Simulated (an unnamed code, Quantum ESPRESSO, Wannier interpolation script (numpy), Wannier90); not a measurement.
# Spin Hall response of NiTe, part 2 of 2

Wanted: a Wannier model of NiTe with spin–orbit coupling and its spin Hall conductivity.

Quantum ESPRESSO and Wannier90; PBE, plane waves, spinors with spin–orbit coupling; Wannier interpolation.

So far. Step 2 (SCF on spinors): The run, held to time reversal, converged; its Fermi energy lies at 15.52 eV on this program's zero.

The database entry behind the starting cell differs from later determinations by our own check (cell of a Ni-poor phase), so it need not match the best structure at ambient conditions.

## 7. Check of the interpolation

Level of this step: PBE plane-wave DFT on spinors with spin-orbit coupling, PseudoDojo norm-conserving fully relativistic potentials; Wannier interpolation (Wannier90).

Before any sum the model is held against the path.

The input, w.win:

```
(the same file with)
geninterp = true
```

Command:

```
$ OMP_NUM_THREADS=1 postw90.x w > geninterp.out
```

Output:

```text
[excerpt: banners, tables of k-points and intermediate centres left out]
                                    SYSTEM
                                    ------
                              Lattice Vectors (Ang)
                    a_1     3.957000   0.000000   0.000000
                    a_2    -1.978500   3.426863   0.000000
                    a_3     0.000000   0.000000   5.354000
                   Unit Cell Volume:      72.60075  (Ang^3)
                        Reciprocal-Space Vectors (Ang^-1)
                    b_1     1.587866   0.916755  -0.000000
                    b_2     0.000000   1.833510   0.000000
                    b_3     0.000000  -0.000000   1.173550
 *----------------------------------------------------------------------------*
 |   Site       Fractional Coordinate          Cartesian Coordinate (Ang)     |
 +----------------------------------------------------------------------------+
 | ni   1   0.00000   0.00000   0.00000   |    0.00000   0.00000   0.00000    |
 | ni   2   0.00000   0.00000   0.50000   |    0.00000   0.00000   2.67700    |
 | te   1   0.33333   0.66667   0.25000   |   -0.00000   2.28458   1.33850    |
 | te   2   0.66667   0.33333   0.75000   |    1.97850   1.14229   4.01550    |
 *----------------------------------------------------------------------------*
 *-------------------------------- POSTW90 -----------------------------------*
 |  Number of Wannier Functions               :                40             |
 |  Number of electrons per state             :                 1             |
 |  Scissor shift applied to conduction bands :             0.000             |
 |  Number of valence bands                   :       not defined             |
 |  Fermi energy (eV)                         :             0.000             |
[... cut ...]
 *----------------------------------------------------------------------------*
 *----------------------------------------------------------------------------*
 *------------------------Generic Band Interpolation--------------------------*
 |  Compute Properties at given k-points      :                 T             |
 |  Calculate band gradients                  :                 F             |
 |  Write data into a single file             :                 T             |
 *----------------------------------------------------------------------------*
 *---------------------------------- K-MESH ----------------------------------*
 +----------------------------------------------------------------------------+
 |                    Distance to Nearest-Neighbour Shells                    |
 |                    ------------------------------------                    |
 |          Shell             Distance (Ang^-1)          Multiplicity         |
 |          -----             -----------------          ------------         |
 +----------------------------------------------------------------------------+
 | The b-vectors are chosen automatically                                     |
 | The following shells are used:                       1,  2                 |
 +----------------------------------------------------------------------------+
 |                        Shell   # Nearest-Neighbours                        |
 |                        -----   --------------------                        |
 |                          1               2                                 |
 |                          2               6                                 |
 +----------------------------------------------------------------------------+
 | Completeness relation is fully satisfied [Eq. (B1), PRB 56, 12847 (1997)]  |
 +----------------------------------------------------------------------------+
 |                  b_k Vectors (Ang^-1) and Weights (Ang^2)                  |
 |                  ----------------------------------------                  |
 |            No.         b_k(x)      b_k(y)      b_k(z)        w_b           |
 |            ---        --------------------------------     --------        |
 +----------------------------------------------------------------------------+
 |                           b_k Directions (Ang^-1)                          |
 |                           -----------------------                          |
 |            No.           x           y           z                         |
 |            ---        --------------------------------                     |
 +----------------------------------------------------------------------------+
 Reading restart information from file w.chk :
 written on   at 22:51:47 ... done
 *---------------------------------------------------------------------------*
 |                      Generic Band Interpolation routines                  |
 *---------------------------------------------------------------------------*
 |                                All done.                                  |
 *---------------------------------------------------------------------------*
 *===========================================================================*
 *===========================================================================*
 All done: postw90 exiting
```

Hardware: 1 MPI rank of Arm Neoverse V2, shared host.

Wannier model against the run's bands. The electronic bands at the labelled points (eV, zero at the Fermi level; # counts the bands kept):

```csv
point,#24,#25,#26,#27,#28,#29,#30,#31
Γ,-0.81,-0.38,-0.38,1.14,1.14,1.24,1.24,1.39
halfway,-1.39,-0.68,-0.67,-0.21,-0.20,1.02,1.03,1.58
M,-1.48,-1.40,-1.40,-0.88,-0.87,0.07,0.13,2.12
halfway,-1.47,-1.41,-1.41,-0.74,-0.73,-0.14,-0.13,0.99
K,-1.42,-1.16,-1.16,-1.03,-1.03,-0.43,-0.43,-0.39
halfway,-1.39,-0.72,-0.69,0.40,0.41,0.64,0.64,1.13
Γ,-0.81,-0.38,-0.38,1.14,1.14,1.24,1.24,1.39
halfway,-0.69,-0.04,-0.04,-0.03,0.01,1.00,1.01,1.30
A,-1.34,0.50,0.50,0.50,0.50,0.85,0.85,0.85
halfway,-1.10,-0.29,-0.28,-0.27,-0.26,-0.05,-0.04,-0.02
L,-1.76,-0.51,-0.50,-0.50,-0.48,0.10,0.13,0.13
```

The same for DFT:

| point | #24 | #25 | #26 | #27 | #28 | #29 | #30 | #31 |
| --- | --- | --- | --- | --- | --- | --- | --- | --- |
| Γ | -0.81 | -0.38 | -0.38 | 1.14 | 1.14 | 1.24 | 1.24 | 1.39 |
| M | -1.48 | -1.40 | -1.40 | -1.02 | -1.02 | 0.34 | 0.34 | 1.96 |
| K | -1.42 | -1.16 | -1.16 | -1.03 | -1.03 | -0.43 | -0.43 | -0.39 |
| Γ | -0.81 | -0.38 | -0.38 | 1.14 | 1.14 | 1.24 | 1.24 | 1.39 |
| A | -1.38 | 0.50 | 0.50 | 0.50 | 0.50 | 0.85 | 0.85 | 0.85 |
| L | -1.77 | -0.60 | -0.60 | -0.60 | -0.60 | 0.33 | 0.33 | 0.33 |

This step gave:

```
miss along the path near the Fermi energy, r.m.s.  : 0.0934 eV
miss along the path near the Fermi energy, largest : 0.5193 eV
```

## 8. Berry-phase sums

The spin Berry curvature peaks sharply where spin–orbit coupling splits states near the Fermi energy, so the sum is repeated on finer meshes, and a temperature smooths the occupation step.

A script takes Wannier90's subspace and gauge as they are, with no iterations of its own, and reads the exact spin matrices. Pairs of states closer than 0.02 eV are damped in the spin and orbital sums (the key broadening serves the optics alone). Meshes are rounded to multiples of the Wannier mesh, and the results are averaged over the point group, which imposes its zeros and equalities. 

The input, berry.in:

```
seed = w
model = wannier90
reduce_mesh = true
fermi_energy = 15.51879
temperature = 300
threads = 4
electrons = 32
meshes = 24 24 24  54 54 54  78 78 78
outer_window = 0.89 26.35
frozen_window = 0.89 17.52
broadening = 0.2
```

Command:

```
$ python berry.py berry.in
```

Output:

```text
Wannier interpolation of Berry-phase quantities

 bands 62, functions 40, k-points 27 (3 3 3), neighbours 8
 states in the outer window: 50 to 60; frozen: 36 to 38
 subspace: Omega_I = 41.9260 A^2 [...]; least singular value of the projections 5.97e-10; [...]; share on the trial orbitals 0.9645
 total spread 61.5000 A^2
   n      centre (A)                     spread (A^2)
   1    0.0021   -0.0079    0.0300     3.0060
   2   -0.0070    0.0041   -0.0610     3.0411
   3    0.0000    0.0000    0.0001     0.6031
   4    0.0000    0.0000   -0.0002     0.6031
   5    0.0000    0.0000    0.0000     0.5752
   6    0.0000    0.0000    0.0000     0.5752
[...]
sums are averaged over 48 operations of the point group (24 with time reversal)
 Fermi level of the model for 32 electrons at 300 K: 15.5277 eV (+9 meV from the typed one)
 model ready after 6 s

 anomalous Hall conductivity at the Fermi level (S/cm)
   mesh            T = 0: yz          zx          xy    |  T: yz          zx          xy       seconds   points summed
   24   24   24          0.0         0.0         0.0  |         0.0         0.0         0.0      11.8     13824
   54   54   54          0.0         0.0         0.0  |         0.0         0.0         0.0       8.7      9990
   78   78   78          0.0         0.0         0.0  |         0.0         0.0         0.0      22.1     26460
 mesh 24 24 24: spin Hall z:xy x:yz y:zx     373.1     601.0     215.1; orbital     816.6    1071.5    1049.0; Nernst   0.000   0.000   0.000
 mesh 54 54 54: spin Hall z:xy x:yz y:zx     377.5     627.0     218.4; orbital     820.4    1100.6    1047.8; Nernst   0.000   0.000   0.000
 mesh 78 78 78: spin Hall z:xy x:yz y:zx     373.1     638.0     231.5; orbital     815.6    1099.9    1039.6; Nernst   0.000   0.000   0.000
 largest part removed by the averaging on the shifted mesh 24 24 24 (noise of model and mesh): ahc 1, shc 17, ohc 42

 at the Fermi level, T = 300 K: states below 32.000, density of states 2.559 /eV a cell
[...]
plasma energies xx yy zz (eV):    5.810    5.810    6.790
[...]
spin Hall conductivity ((hbar/e) S/cm); rows current, columns field
   x         0.0        0.0        0.0
             0.0        0.0      638.0
             0.0     -231.5        0.0
   y         0.0        0.0     -638.0
             0.0        0.0        0.0
           231.5        0.0        0.0
   z         0.0      373.1        0.0
          -373.1        0.0        0.0
             0.0        0.0        0.0
 orbital (atom-centred) Hall conductivity ((hbar/e) S/cm); rows current, columns field
   x         0.0        0.0        0.0
             0.0        0.0     1099.9
             0.0    -1039.6        0.0
   y         0.0        0.0    -1099.9
             0.0        0.0        0.0
          1039.6        0.0        0.0
   z         0.0      815.6        0.0
          -815.6        0.0        0.0
             0.0        0.0        0.0
[...]
done after 48 s
```

Wall time 49 s (4 threads); peak memory 0.29 GiB.

The model misses the run's bands near the Fermi energy by more than 50 meV r.m.s. or 400 meV, so its sums are not taken as properties.

Numbers from this step:

```
least singular value of the projections            : 5.97e-10
miss along the path near the Fermi energy, r.m.s.  : 0.0934 eV
miss along the path near the Fermi energy, largest : 0.5193 eV
```

## 9. Spin Hall conductivity by postw90

postw90 gives one component by its own formula, as a check of size and sign.

The input, w.win:

```
(the same file with)
berry = true
berry_task = shc
shc_method = qiao
berry_kmesh = 18 18 18
shc_alpha = 2
shc_beta = 3
shc_gamma = 1
kubo_adpt_smr = false
kubo_smr_fixed_en_width = 0.02
fermi_energy_min = 14.5188
fermi_energy_max = 16.5188
fermi_energy_step = 0.1
```

Command:

```
$ OMP_NUM_THREADS=1 mpirun -n 4 postw90.x w > shc.out
```

Output:

```text
[excerpt: banners, tables of k-points and intermediate centres left out]
                                    SYSTEM
                                    ------
                              Lattice Vectors (Ang)
                    a_1     3.957000   0.000000   0.000000
                    a_2    -1.978500   3.426863   0.000000
                    a_3     0.000000   0.000000   5.354000
                   Unit Cell Volume:      72.60075  (Ang^3)
                        Reciprocal-Space Vectors (Ang^-1)
                    b_1     1.587866   0.916755  -0.000000
                    b_2     0.000000   1.833510   0.000000
                    b_3     0.000000  -0.000000   1.173550
 *----------------------------------------------------------------------------*
 |   Site       Fractional Coordinate          Cartesian Coordinate (Ang)     |
 +----------------------------------------------------------------------------+
 | ni   1   0.00000   0.00000   0.00000   |    0.00000   0.00000   0.00000    |
 | ni   2   0.00000   0.00000   0.50000   |    0.00000   0.00000   2.67700    |
 | te   1   0.33333   0.66667   0.25000   |   -0.00000   2.28458   1.33850    |
 | te   2   0.66667   0.33333   0.75000   |    1.97850   1.14229   4.01550    |
 *----------------------------------------------------------------------------*
 *-------------------------------- POSTW90 -----------------------------------*
 |  Number of Wannier Functions               :                40             |
 |  Number of electrons per state             :                 1             |
 |  Scissor shift applied to conduction bands :             0.000             |
 |  Number of valence bands                   :       not defined             |
 |  Fermi energy     :      21 steps from   14.519 to   16.519 eV             |
[... cut ...]
 +----------------------------------------------------------------------------+
 | Completeness relation is fully satisfied [Eq. (B1), PRB 56, 12847 (1997)]  |
 +----------------------------------------------------------------------------+
 |                  b_k Vectors (Ang^-1) and Weights (Ang^2)                  |
 |                  ----------------------------------------                  |
 |            No.         b_k(x)      b_k(y)      b_k(z)        w_b           |
 |            ---        --------------------------------     --------        |
 +----------------------------------------------------------------------------+
 |                           b_k Directions (Ang^-1)                          |
 |                           -----------------------                          |
 |            No.           x           y           z                         |
 |            ---        --------------------------------                     |
 +----------------------------------------------------------------------------+
 Reading restart information from file w.chk :
 written on   at 22:51:47 ... done
 Reading overlaps from w.mmn in get_AA_R
 Reading spin matrices from w.spn in get_SS_R : Created
 Reading spin matrices from w.spn in get_SHC_R : Created
 Reading overlaps from w.mmn in get_SHC_R
 Properties calculated in module  b e r r y
   * Spin Hall Conductivity
     Qiao's SHC (Phys.Rev.B 98.214402)
     Fermi energy scan
 Calculation started
   k-points       wall      diff
 Interpolation grid: 18 18 18
 Using fixed smearing
       fixed smearing width    0.020 eV
 Output data files related to Spin Hall conductivity:
   * w-shc-fermiscan.dat
 All done: postw90 exiting
```

T = 0 K, mesh [18, 18, 18]. Table of spin Hall conductivity, x:yz by shift of the Fermi energy, zero at the Fermi energy typed for the model:

| shift of the Fermi energy (eV) | spin Hall conductivity, x:yz ((hbar/e) S/cm) |
| --- | --- |
| -1.000 | -4527 |
| -0.900 | -4740 |
| -0.800 | -4866 |
| -0.700 | -4929 |
| -0.600 | -2717 |
| -0.500 | -2664 |
| -0.400 | -2993 |
| -0.300 | -15182 |
| -0.200 | -14733 |
| -0.100 | -3432 |
| 0.000 | -2849 |
| 0.100 | -2925 |
| 0.200 | -2700 |
| 0.300 | -2220 |
| 0.400 | -2315 |
| 0.500 | -2427 |
| 0.600 | -2235 |
| 0.700 | -3014 |
| 0.800 | -2581 |
| 0.900 | 12427 |
| 1.000 | -18707 |

The scan is centred on the Fermi energy typed for the model. At zero temperature and on this coarse mesh it is a rough check.

## 10. What came out

| Property | Result |
| --- | --- |
| Hall conductivities | none obtained |

**Reading.** No Hall value is taken from this chain: the model missed its limits, as told above.

[Logs and program files are shortened in this print: banners, set-up blocks, solver, clock and traceback lines can be left out without a mark of their own.]

[Logs are printed without paths, hosts, clocks, repeated set-up lines and the standing remarks that a program may print on its own settings, such as how far it seeks lower states.]

[Hosts, paths, dates, database ids (printed as entryN), source tags and the programs' standing remarks are cut or masked in the printed files.]

[Where a cell is said to come from a database of computed structures, the database is the Materials Project.]

[Lattice constants of own cells that a recipe calls measured were typed without a cited source.]

[This study's Quantum ESPRESSO runs used version 7.5.]
